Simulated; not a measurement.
# ScAg (Pm-3m): from the cell to its phonons, part 2 of 2

Wanted: phonon frequencies of ScAg (Pm-3m) and what follows from them.

DFT PBEsol, scalar-relativistic, plane waves, PAW; PAW set soft_1.

So far. Step 3 (Relaxing to small forces for the phonons): The forces vanish by symmetry and the pressure is 0.000 GPa, within the tolerances set. The cell now holds 19.34 Å³/atom. The relaxed cell has a = 3.382 Å (conventional setting).

## Step 4: Linear response at the zone centre

The zone centre comes first: it holds the modes that light can see, as far as symmetry allows. No field response is asked, since the mesh shows no gap.

input.yaml

```yaml
crystal:
  lattice:
    - [3.3817753317, 0.0, 0.0]
    - [0.0, 3.3817753317, 0.0]
    - [0.0, 0.0, 3.3817753317]
  atoms:
    - { symbol: Sc, position: [0.5, 0.5, 0.5] }
    - { symbol: Ag, position: [0.0, 0.0, 0.0] }
kpoints:
  mp_grid: { grid: [12, 12, 12] }
hamiltonian:
  xc: pbesol
  pseudopotentials: { kind: paw, paw: { folder: soft_1 }, xc_functional: pbe }
scf:
  occupations: { method: methfessel_paxton, width: 0.2 }
output:
  eigenvalues: true
phonons:
  method: dfpt
```

Launch:

```bash
$ dft run input.yaml --threads 4 --pin off --max-ram 10240MiB --backend cpu --events-out ev --progress --plain --runs-dir out
```

Numbers of over 12 decimals in the logs are rounded to 6 here.

Log:

```text
[...]
Crystal: 2 atoms, lattice volume = 38.675 Å³
Basis set: ecut = 420 eV, 739 PW (Γ), exchange–correlation on 48×48×48 points (8 copies of the dense FFT grid, shifted against one another)
Bands: 19, of which v1, the nominal top of the filled ones, is band 15 counted from 1 (14 counted from 0)
Symmetry: 48 space group operations
k-points: 196 of 1728 (irreducible under 8 space group operations, time reversal used)
[...]
SCF iter   1: F=—  HF=-9637.414397 eV  |F-HF|=—  |Δ(HF+E_count)|=         —  Δρ=2.03e-1  dr2=2.34e1  ethr=3.10e-3  ⟨swp⟩=3.6  Hψ=13440  notcnv=0
[...]
SCF iter  11: F=-9634.290556 eV  HF=-9634.290556 eV  |F-HF|=3.64e-12  |Δ(HF+E_count)|=  3.64e-12  S|Δr|=    0.00e0  Δρ=1.60e-9  dr2=1.00e-15  ethr=1.00e-12  ⟨swp⟩=5.0  Hψ=13587  notcnv=0
SCF 1 converged in 11 iterations: F = -9634.290556 eV  dr2 = 1.00e-15
[...]
DFPT response loops at Γ: preconditioner auto → Kerker (q_TF=auto, 2.615 Å⁻¹) (partly filled bands, converged f_vac=0.000); β = 1.00, the filter's whole step (`scf.mixing.beta` (0.50) is not read by the response loops under this deck's `scf.mixing.preconditioner`; to damp them name `kerker` or `kerker_dos`, under which they read `scf.mixing.beta`, and type it under 1.00, their step now; both keys bind the ground state too); Broyden in place of MSR1
SCF converged after 11 iterations
[...]
Free energy (F): -9634.290556 eV
[...]
Internal energy: -9634.297252 eV  (E = F + TS)
E sigma→0 (E₀):  -9634.292230 eV
Entropy (-TS):   0.006696 eV (3.348 meV/atom)
Fermi energy:    13.870241 eV
[...]
--- Band table (eV; the first three rows and the last of 196) ---
  k-point 0: bands = [... 11 lower, 9.1179, 9.1179, 9.1179, 14.4124, 14.4124, 16.6265, 16.6265, 16.6265]
  k-point 1: bands = [... 11 lower, 9.1022, 9.1022, 9.1263, 14.3804, 14.4099, 16.4488, 16.4488, 16.6095]
  k-point 2: bands = [... 11 lower, 9.0596, 9.0596, 9.1492, 14.2915, 14.3422, 16.0512, 16.0512, 16.5628]
  k-point 195: bands = [... 11 lower, 9.7002, 9.7002, 12.5548, 12.5548, 12.5548, 17.1646, 17.1646, 17.6287]
--- Phonons (Γ-DFPT): 2 representative perturbations + reference, on 196 of 1728 k-points (Σ response iterations 6) ---
  k mesh reduced under 8 symmetry operations, with k and −k counted as one. Each operation leaves every solved perturbation unchanged. A smaller set is not used because it would not reduce the number of displacements times k-points to solve
  ASR residual: 1.329e-5 → 0.000e0 eV/Å²; symmetrization residual: 9.538e-6 eV/Å²
  ASR residual per site (eV/Å²): 2.44e-6 1.33e-5
  Γ frequencies (cm⁻¹): 0.00 0.00 0.00 168.23 168.23 168.23
  non-analytic LO–TO correction: not included (Born effective charges unavailable; polar crystals: no LO–TO splitting at Γ)
```

Run time: 8.6 s. Hardware: 4 threads of Arm Neoverse V2, shared host; peak memory 0.7 GiB.

Reading the cycles: dr2 is the Hartree energy of the density residual (eV), the measure of convergence; HF is the Harris–Foulkes estimate of the energy, which meets the free energy F at convergence.

This step gave:

| Property | Result |
| --- | --- |
| sum-rule residual before enforcement | 1.33e-5 eV/Å² |
| point group | m-3m |
| highest optical mode at the zone centre (no LO-TO term) | 168.2 cm⁻¹ |
| lowest optical zone-centre mode | 168.2 cm⁻¹ |

Patterns of degenerate modes are one choice out of their space. Modes at Γ, with each element's share of the kinetic energy:

```
mode  frequency (cm⁻¹)  symmetry  Sc %  Ag %
   1               0.0  acoustic    29    71
   2               0.0  acoustic    29    71
   3               0.0  acoustic    29    71
   4             168.2       T1u    71    29
   5             168.2       T1u    71    29
   6             168.2       T1u    71    29
```

Displacements in mode 5 (168.2 cm⁻¹), the largest set to 1:
```
Sc1  1.00  0.00  0.00
Ag2 -0.42  0.00  0.00
```

Before it was imposed, the acoustic sum rule was missed by 1.3e-5 eV/Å². Small misses are needed for a sound result but don't prove that mesh and cutoff are converged. The lowest optical mode is real, 168 cm⁻¹.

## Step 5: The dispersion

Stability and thermal properties need the whole zone. Linear response on a 4×4×4 q mesh gives force constants as far as a supercell of that size would.

Changes to input.yaml since step 4:

```diff
@@ -19 +19,8 @@
   method: dfpt
+  qmesh: [4, 4, 4]
+  temperatures: { t_max: 1000, t_step: 50 }
+  qpath:
+    path:
+      - [[0.0, 0.0, 0.0], [0.0, 0.5, 0.0], [0.5, 0.5, 0.0], [0.0, 0.0, 0.0], [0.5, 0.5, 0.5], [0.0, 0.5, 0.0]]
+      - [[0.5, 0.5, 0.5], [0.5, 0.5, 0.0]]
+    npoints: 10
```

Log:

```text
[...]
Crystal: 2 atoms, lattice volume = 38.675 Å³
Basis set: ecut = 420 eV, 739 PW (Γ), exchange–correlation on 48×48×48 points (8 copies of the dense FFT grid, shifted against one another)
Bands: 19, of which v1, the nominal top of the filled ones, is band 15 counted from 1 (14 counted from 0)
Symmetry: 48 space group operations
k-points: 84 of 1728
[...]
SCF iter   1: F=—  HF=-9637.414396 eV  |F-HF|=—  |Δ(HF+E_count)|=         —  Δρ=2.03e-1  dr2=2.34e1  ethr=3.10e-3  ⟨swp⟩=3.6  Hψ=5756  notcnv=0
[...]
SCF iter  11: F=-9634.290556 eV  HF=-9634.290556 eV  |F-HF|=1.82e-12  |Δ(HF+E_count)|=  5.46e-12  S|Δr|=    0.00e0  Δρ=1.63e-9  dr2=1.11e-15  ethr=1.00e-12  ⟨swp⟩=5.0  Hψ=5792  notcnv=0
SCF 1 converged in 11 iterations: F = -9634.290556 eV  dr2 = 1.11e-15
[...]
SCF iter   1: F=—  HF=-9634.290556 eV  |F-HF|=—  |Δ(HF+E_count)|=         —  Δρ=6.33e-8  dr2=1.11e-12  ethr=3.50e-9  ⟨swp⟩=3.1  Hψ=10542  notcnv=0
eigensolver tolerance schedule: the retry pair's looser diagonalisation over-reported the residual by 950341.56 of it (diagonalisation noise at an unbounded share of the residual, at the tolerance the schedule requests for it); recorded, not acted on — ethr = c·dr2/N_el stays at c = 1.0e-1
[...]
SCF iter   2: F=-9634.290556 eV  HF=-9634.290556 eV  |F-HF|=3.64e-12  |Δ(HF+E_count)|=  3.02e-10  S|Δr|=    0.00e0  Δρ=3.62e-8  dr2=4.30e-13  ethr=1.00e-12  ⟨swp⟩=4.2  Hψ=4974  notcnv=0
SCF 2 converged in 2 iterations: F = -9634.290556 eV  dr2 = 4.30e-13
phonons: the bands overlap, so this run is a metal and interpolates without the dipole-dipole term. If the crystal is really an insulator or semiconductor, its LO-TO splitting is missing
NSCF: frozen V_eff on 84 k-points
[...]
DFPT response loops at q = (0, 0, 0) (fractional): preconditioner auto → Kerker (q_TF=auto, 2.615 Å⁻¹) (partly filled bands, converged f_vac=0.000); β = 1.00, the filter's whole step (`scf.mixing.beta` (0.50) is not read by the response loops under this deck's `scf.mixing.preconditioner`; to damp them name `kerker` or `kerker_dos`, under which they read `scf.mixing.beta`, and type it under 1.00, their step now; both keys bind the ground state too); Broyden in place of MSR1
[...]
SCF converged after 11 iterations
[...]
Free energy (F): -9634.290556 eV
[...]
Internal energy: -9634.297252 eV  (E = F + TS)
E sigma→0 (E₀):  -9634.292230 eV
Entropy (-TS):   0.006696 eV (3.348 meV/atom)
Fermi energy:    13.870241 eV
[...]
--- Band table (eV; the first three rows and the last of 84) ---
  k-point 0: bands = [... 11 lower, 9.1179, 9.1179, 9.1179, 14.4124, 14.4124, 16.6265, 16.6265, 16.6265]
  k-point 1: bands = [... 11 lower, 9.1022, 9.1022, 9.1263, 14.3804, 14.4099, 16.4488, 16.4488, 16.6095]
  k-point 2: bands = [... 11 lower, 9.0596, 9.0596, 9.1492, 14.2915, 14.3422, 16.0512, 16.0512, 16.5628]
  k-point 83: bands = [... 11 lower, 9.7002, 9.7002, 12.5548, 12.5548, 12.5548, 17.1646, 17.1646, 17.6287]
--- Phonons (Γ-DFPT): 2 representative perturbations + reference (Σ response iterations 6) ---
  ASR residual: 9.502e-6 → 0.000e0 eV/Å²; symmetrization residual: 8.738e-6 eV/Å²
  ASR residual per site (eV/Å²): 4.14e-7 9.50e-6
  Γ frequencies (cm⁻¹): 0.00 0.00 0.00 168.23 168.23 168.23
--- Phonons (arbitrary-q DFPT): 10 irreducible q on the 4×4×4 mesh ---
  q = [0.0000, 0.0000, 0.0000] (star 1, of the zone-centre solve; hermiticity 5.29e-6, symmetrization 9.25e-12): -0.00 -0.00 0.00 168.23 168.23 168.23
  q = [0.0000, 0.0000, 0.2500] (star 6, 4 solved perturbations in 1848 linear systems a pass and spin channel, the states on 588 of 1728 k-point pairs; hermiticity 3.42e-6, symmetrization 4.87e-12): 63.56 63.56 81.18 161.79 161.79 196.61
[...]
q = [0.0000, 0.2500, -0.5000] (star 12, 6 solved perturbations on 588 of 1728 k-point pairs; hermiticity 2.87e-6, symmetrization 7.48e-8): 55.75 71.39 90.12 136.36 188.13 220.44
[...]
sum rule: each row above includes the acoustic sum rule's correction from the zone centre's row sums; it moved no ω² by more than (0.15 cm⁻¹)²
  mesh force constants: q→R imaginary residual 2.26e-18; ASR residual 9.502e-6 → 0.000e0 eV/Å²; symmetrization residual 3.553e-15 eV/Å²
  interpolated dispersion: 62 rows × 6 modes
  density of states and harmonic sums: on the 20×20×20 q-mesh, interpolated from the force constants of a 4×4×4 supercell (no non-analytic term)
  largest difference from the sums on the solved wave vectors: F 1.18e-2 eV, S 1.58e-5 and C_V 4.01e-6 eV/K
  zero-point energy: 0.046990 eV/cell   skipped modes (ω ≤ 0): 3   left out of the sums: 6.25e-5 of the cell's modes: C_V's classical limit lies that fraction below 3 k_B per atom; for a crystal, a wire or a layer, F and S can be off by more, and a phonons.interpolated_qmesh denser along its periods is the remedy for the sampling
```

Run time: 4.2 min. Hardware: 4 threads; peak memory 1.9 GiB.

Numbers from this step:

- sum-rule residual before enforcement: 9.50e-6 eV/Å²
- lowest frequency on the path: 0 cm⁻¹
- highest frequency on the path or at a solved wavevector: 227.1 cm⁻¹
- mean frequency: 126.3 cm⁻¹
- Debye temperature (second moment): 261 K
- logarithmic mean frequency: 110.2 cm⁻¹
- lowest mode on the q mesh (acoustic modes at Γ apart): 27.29 cm⁻¹
- zero-point energy per atom: 23.49 meV
- heat capacity at 300 K: 24.04 J/(mol atoms K)
- vibrational entropy at 300 K: 41.30 J/(mol atoms K)
- edges of the widest gap between branches, on path and mesh: 93.2, 122 cm⁻¹

Frequencies (cm⁻¹) solved at each irreducible wavevector; negative means imaginary. Frequencies by wavevector, by row:

```
q in reciprocal lattice units  star  mode 1  mode 2  mode 3  mode 4  mode 5  mode 6
                        0 0 0     1       0       0       0   168.2   168.2   168.2
                     0 0 0.25     6    63.6    63.6    81.2   161.8   161.8   196.6
                     0 0 -0.5     3    90.3    92.2    92.2   148.9   148.9   227.1
                  0 0.25 0.25    12    44.2    76.3    92.4   148.6   184.9   195.9
                  0 0.25 -0.5    12    55.8    71.4    90.1   136.4   188.1   220.4
                  0 -0.5 -0.5     3    27.3    27.3    86.6     122   209.2   209.2
               0.25 0.25 0.25     8    69.9    69.9    78.5   183.2   183.2   185.7
               0.25 0.25 -0.5    12    47.2    68.8      87     178   183.2   214.4
               0.25 -0.5 -0.5     6    54.9    54.9      83   168.5   212.1   212.1
               -0.5 -0.5 -0.5     1    69.1    69.1    69.1   209.2   209.2   209.2
```

Interpolated from a 4×4×4 q mesh. Phonon branches along the path, in cm⁻¹:

```csv
point,branch 1,branch 2,branch 3,branch 4,branch 5,branch 6
Γ,0,0,0,168,168,168
halfway,64,64,81,162,162,197
X,90,92,92,149,149,227
halfway,56,71,90,136,188,220
M,27,27,87,122,209,209
halfway,44,76,92,149,185,196
Γ,0,0,0,168,168,168
halfway,70,70,78,183,183,186
R,69,69,69,209,209,209
halfway,47,69,87,178,183,214
X,90,92,92,149,149,227
jump to R,69,69,69,209,209,209
halfway,55,55,83,168,212,212
M,27,27,87,122,209,209
```

The phonon branches as a text plot (rows in cm⁻¹):

```
    222 |      *****                                 *****
    213 |     *     *******                  ********     *******
    203 |    *       **  ****              ***  ***       *
    194 |   *       *      ***           ***      **       *
    185 |                    **         *          **       *
    175 | **       *          ***   ****            **
    166 |****     *            ******                 *      *
    156 |    **  *            *                        **
    147 |      ****          *                          **    *
    137 |          *      ***
    128 |           *** **                                     **
    118 |              *
    109 |
     99 |
     90 |    **************  **      ***            ******    ***
     80 |   * *   **       *** *        *         **  * *  ***
     71 |    *    *       *   *     *   ************** *  *
     62 |  **      **           *      * ****    **   *    **
     52 |           **   *     *     **            * *       *
     43 | **         **   ***** *  **               *         *
     33 |             * **     ***                             **
     24 |**            *         * *
     14 |*                       *
      5 |                         *
         Γ      X      M          Γ            R        X|R     M
```

The phonon density of states has structure finer than the step of the table below, so its rows give means over 5 cm⁻¹, whole bins alone (the curve runs from 1 to 227 cm⁻¹). Peaks (cm⁻¹: height): 55.0: 0.0603, 87.0: 0.135, 211.0: 0.100.

Tetrahedra on a 20×20×20 mesh, mean over bins of 2 cm-1. Interpolated from a 4×4×4 q mesh. The phonon density of states by wavenumber; means over each step:

| wavenumber (cm⁻¹) | phonon density of states (1/cm⁻¹/cell) |
| --- | --- |
| 5 | 2.4e-5 |
| 10 | 8.3e-5 |
| 15 | 3.4e-4 |
| 20 | 6.7e-4 |
| 25 | 0.00123 |
| 30 | 0.00395 |
| 35 | 0.00921 |
| 40 | 0.0175 |
| 45 | 0.0358 |
| 50 | 0.0534 |
| 55 | 0.0572 |
| 60 | 0.0480 |
| 65 | 0.0477 |
| 70 | 0.0429 |
| 75 | 0.0422 |
| 80 | 0.0513 |
| 85 | 0.0869 |
| 90 | 0.0837 |
| 95 | 0.0179 |
| 100 | 0 |
| 105 | 0 |
| 110 | 0 |
| 115 | 0 |
| 120 | 1.5e-4 |
| 125 | 0.00292 |
| 130 | 0.00623 |
| 135 | 0.00923 |
| 140 | 0.0127 |
| 145 | 0.0176 |
| 150 | 0.0259 |
| 155 | 0.0308 |
| 160 | 0.0352 |
| 165 | 0.0407 |
| 170 | 0.0389 |
| 175 | 0.0326 |
| 180 | 0.0304 |
| 185 | 0.0305 |
| 190 | 0.0308 |
| 195 | 0.0330 |
| 200 | 0.0370 |
| 205 | 0.0462 |
| 210 | 0.0737 |
| 215 | 0.0379 |
| 220 | 0.0188 |

The partial phonon density of states has structure finer than the step of the table below, so its rows give means over 10 cm⁻¹, whole bins alone (the curve runs from -10 to 243 cm⁻¹). Peaks (cm⁻¹: height): Ag 52.2: 0.0496, 87.2: 0.0976; Sc 173.3: 0.0353, 182.9: 0.0370, 192.4: 0.0382, 210.0: 0.0698.

Phonopy on the run's constants, 17x17x17 mesh, Gaussian sigma 2.0 cm-1. Interpolated from a 4×4×4 q mesh. Partial phonon density of states against wavenumber; means over each step; values in 1/cm⁻¹/cell:

| wavenumber (cm⁻¹) | Ag | Sc |
| --- | --- | --- |
| 0 | 4.1e-5 | 1.6e-5 |
| 10 | 5.5e-5 | 2.3e-5 |
| 20 | 6.4e-4 | 2.5e-4 |
| 30 | 0.00410 | 8.1e-4 |
| 40 | 0.0172 | 0.00272 |
| 50 | 0.0435 | 0.00632 |
| 60 | 0.0441 | 0.00494 |
| 70 | 0.0406 | 0.00353 |
| 80 | 0.0531 | 0.00288 |
| 90 | 0.0706 | 0.00121 |
| 100 | 0.00339 | 1.6e-5 |
| 110 | 0 | 0 |
| 120 | 5.5e-7 | 8.5e-4 |
| 130 | 9.0e-5 | 0.00627 |
| 140 | 5.5e-4 | 0.0128 |
| 150 | 0.00183 | 0.0234 |
| 160 | 0.00430 | 0.0307 |
| 170 | 0.00526 | 0.0334 |
| 180 | 0.00293 | 0.0280 |
| 190 | 0.00212 | 0.0288 |
| 200 | 0.00196 | 0.0349 |
| 210 | 0.00285 | 0.0561 |
| 220 | 7.7e-4 | 0.0196 |
| 230 | 3.2e-5 | 0.00214 |

Second derivatives of the energy by pair, one row for each kind of neighbour of each atom listed. Each entry sums the pair over the periodic images of the supercell that the q mesh stands for, and in a polar crystal it holds the long-range dipole part too. Force constants by pair, by row:

```csv
atom,neighbour,distance (Å),third of the trace (eV/Å²),along the pair's line (eV/Å²)
Sc1,itself,0,5.311,–
Sc1,Ag,2.929,-0.3662,-1.196
Sc1,Sc,3.382,-0.2477,-1.014
Sc1,Sc,4.783,8.00e-4,-0.0407
Sc1,Ag,5.608,-0.0218,-0.045
Sc1,Sc,5.857,-0.0645,-0.2158
Sc1,Sc,6.764,0.0061,0.0015
Sc1,Ag,7.37,0.0052,0.0152
Ag2,itself,0,2.868,–
Ag2,Sc,2.929,-0.3662,-1.196
Ag2,Ag,3.382,0.1557,0.2698
Ag2,Ag,4.783,-0.01,-0.0433
Ag2,Sc,5.608,-0.0218,-0.045
Ag2,Ag,5.857,-0.0305,-0.0942
Ag2,Ag,6.764,-0.0342,-0.0985
Ag2,Sc,7.37,0.0052,0.0152
```

Harmonic thermodynamic functions per atom, from the density of states. Interpolated from a 4×4×4 q mesh. Thermodynamic functions, by row:

```
T (K)  F_vib (meV/atom)  S (J/mol-atom/K)  C_V (J/mol-atom/K)
    0             23.49                 0                   0
   50             22.33             6.737               10.95
  100             16.09             17.08               18.65
  200             -9.83             31.75               22.99
  300            -47.99              41.3               24.04
  400            -94.57             48.28               24.42
  500            -147.6             53.75               24.61
  600            -205.7             58.25               24.71
  700            -268.1             62.06               24.77
  800            -334.1             65.37               24.81
  900            -403.4              68.3               24.84
 1000            -475.6             70.91               24.86
```

Harmonic mean-square displacement, third of the trace. Interpolated from a 4×4×4 q mesh. Mean square displacements, by row:

```
T (K)  Sc1 U_eq (Å²)  Ag2 U_eq (Å²)
    0        0.00244        0.00228
  100        0.00379         0.0056
  300        0.00922        0.01583
  600        0.01799        0.03147
```

Symmetry leaves 10 wavevectors to solve. The lowest mode among them, the acoustic zeros apart, lies at q = (0, -0.5, -0.5) and is real, 27.3 cm⁻¹.

## Step 6: Isotope substitution

An isotope changes the mass and not the force constants, so no new electronic calculation is needed; the shifts show which modes move this element.

The same force constants with the mass of Ag changed from 107.868 to 108.905 u (phonopy, no LO-TO term). Both lists are sorted by frequency; levels can cross, so a row need not hold one and the same mode. Modes under 3 cm⁻¹ are left out. Isotope shifts, by row:

| q | rank | natural mass (cm⁻¹) | changed mass (cm⁻¹) |
| --- | --- | --- | --- |
| 0 0 0 | 4 | 168.2 | 168 |
| 0 0 0 | 5 | 168.2 | 168 |
| 0 0 0 | 6 | 168.2 | 168 |
| 0 0 0.25 | 1 | 63.56 | 63.32 |
| 0 0 0.25 | 2 | 63.56 | 63.32 |
| 0 0 0.25 | 3 | 81.18 | 80.82 |
| 0 0 0.25 | 4 | 161.8 | 161.6 |
| 0 0 0.25 | 5 | 161.8 | 161.6 |
| 0 0 0.25 | 6 | 196.6 | 196.5 |
| 0 0 -0.5 | 1 | 90.32 | 89.89 |
| 0 0 -0.5 | 2 | 92.19 | 91.75 |
| 0 0 -0.5 | 3 | 92.19 | 91.75 |
| 0 0 -0.5 | 4 | 148.9 | 148.9 |
| 0 0 -0.5 | 5 | 148.9 | 148.9 |
| 0 0 -0.5 | 6 | 227.1 | 227.1 |
| 0 0.25 0.25 | 1 | 44.25 | 44.07 |
| 0 0.25 0.25 | 2 | 76.29 | 75.98 |
| 0 0.25 0.25 | 3 | 92.42 | 91.98 |
| 0 0.25 0.25 | 4 | 148.6 | 148.5 |
| 0 0.25 0.25 | 5 | 184.9 | 184.7 |
| 0 0.25 0.25 | 6 | 195.9 | 195.9 |

A mode of this element alone would shift by -0.48 %. The highest zone-centre frequency without the field goes from 168.2 to 168.0 cm⁻¹ (-0.1 %). The product of the frequency ratios over all optical modes at Γ is 0.996; the product rule, (m/m′)^(3k/2) (M′/M)^(3/2) with k = 1 such atoms and M the mass of the cell, gives 0.996.

## Step 7: Results

```json
{
  "space group after relaxation (within 0.01 Å)": "Pm-3m",
  "volume per atom": "19.3 Å³",
  "electronic character": "no gap on this mesh",
  "highest optical mode at the zone centre (no LO-TO term)": "168 cm⁻¹",
  "lowest optical zone-centre mode": "168 cm⁻¹",
  "lowest mode on the q mesh (acoustic modes at Γ apart)": "27.3 cm⁻¹",
  "highest frequency on the path or at a solved wavevector": "227 cm⁻¹",
  "zero-point energy per atom": "23.5 meV",
  "heat capacity at 300 K": "24.0 J/(mol atoms K)",
  "vibrational entropy at 300 K": "41.3 J/(mol atoms K)",
  "Debye temperature (second moment)": "261 K",
  "imaginary modes on the 4×4×4 q mesh": "none"
}
```

In words: The structure is a minimum as far as tested: no mode is imaginary at the 10 irreducible wavevectors of the 4×4×4 mesh, and the softest away from the acoustic zeros lies at 27 cm⁻¹. The optical modes at Γ form one degenerate level at 168 cm⁻¹. The highest mode in this list at Γ, 168.2 cm⁻¹, is mostly motion of Sc (71 % of the kinetic energy). On the path and the mesh, the widest gap between branches runs from 93 to 122 cm⁻¹. With no gap, or one that is small against the smearing, the frequencies hang on the k mesh and the smearing, most of all near Kohn anomalies. The PAW files were made for PBE and serve the other functionals too. These are harmonic frequencies at zero temperature: anharmonic shifts, linewidths and thermal expansion are left out.

[Logs are printed without paths, hosts, clocks, repeated set-up lines and the standing remarks that a program may print on its own settings, such as how far it seeks lower states.]

[Hosts, paths, dates, database ids (printed as entryN), source tags and the programs' standing remarks are cut or masked in the printed files.]
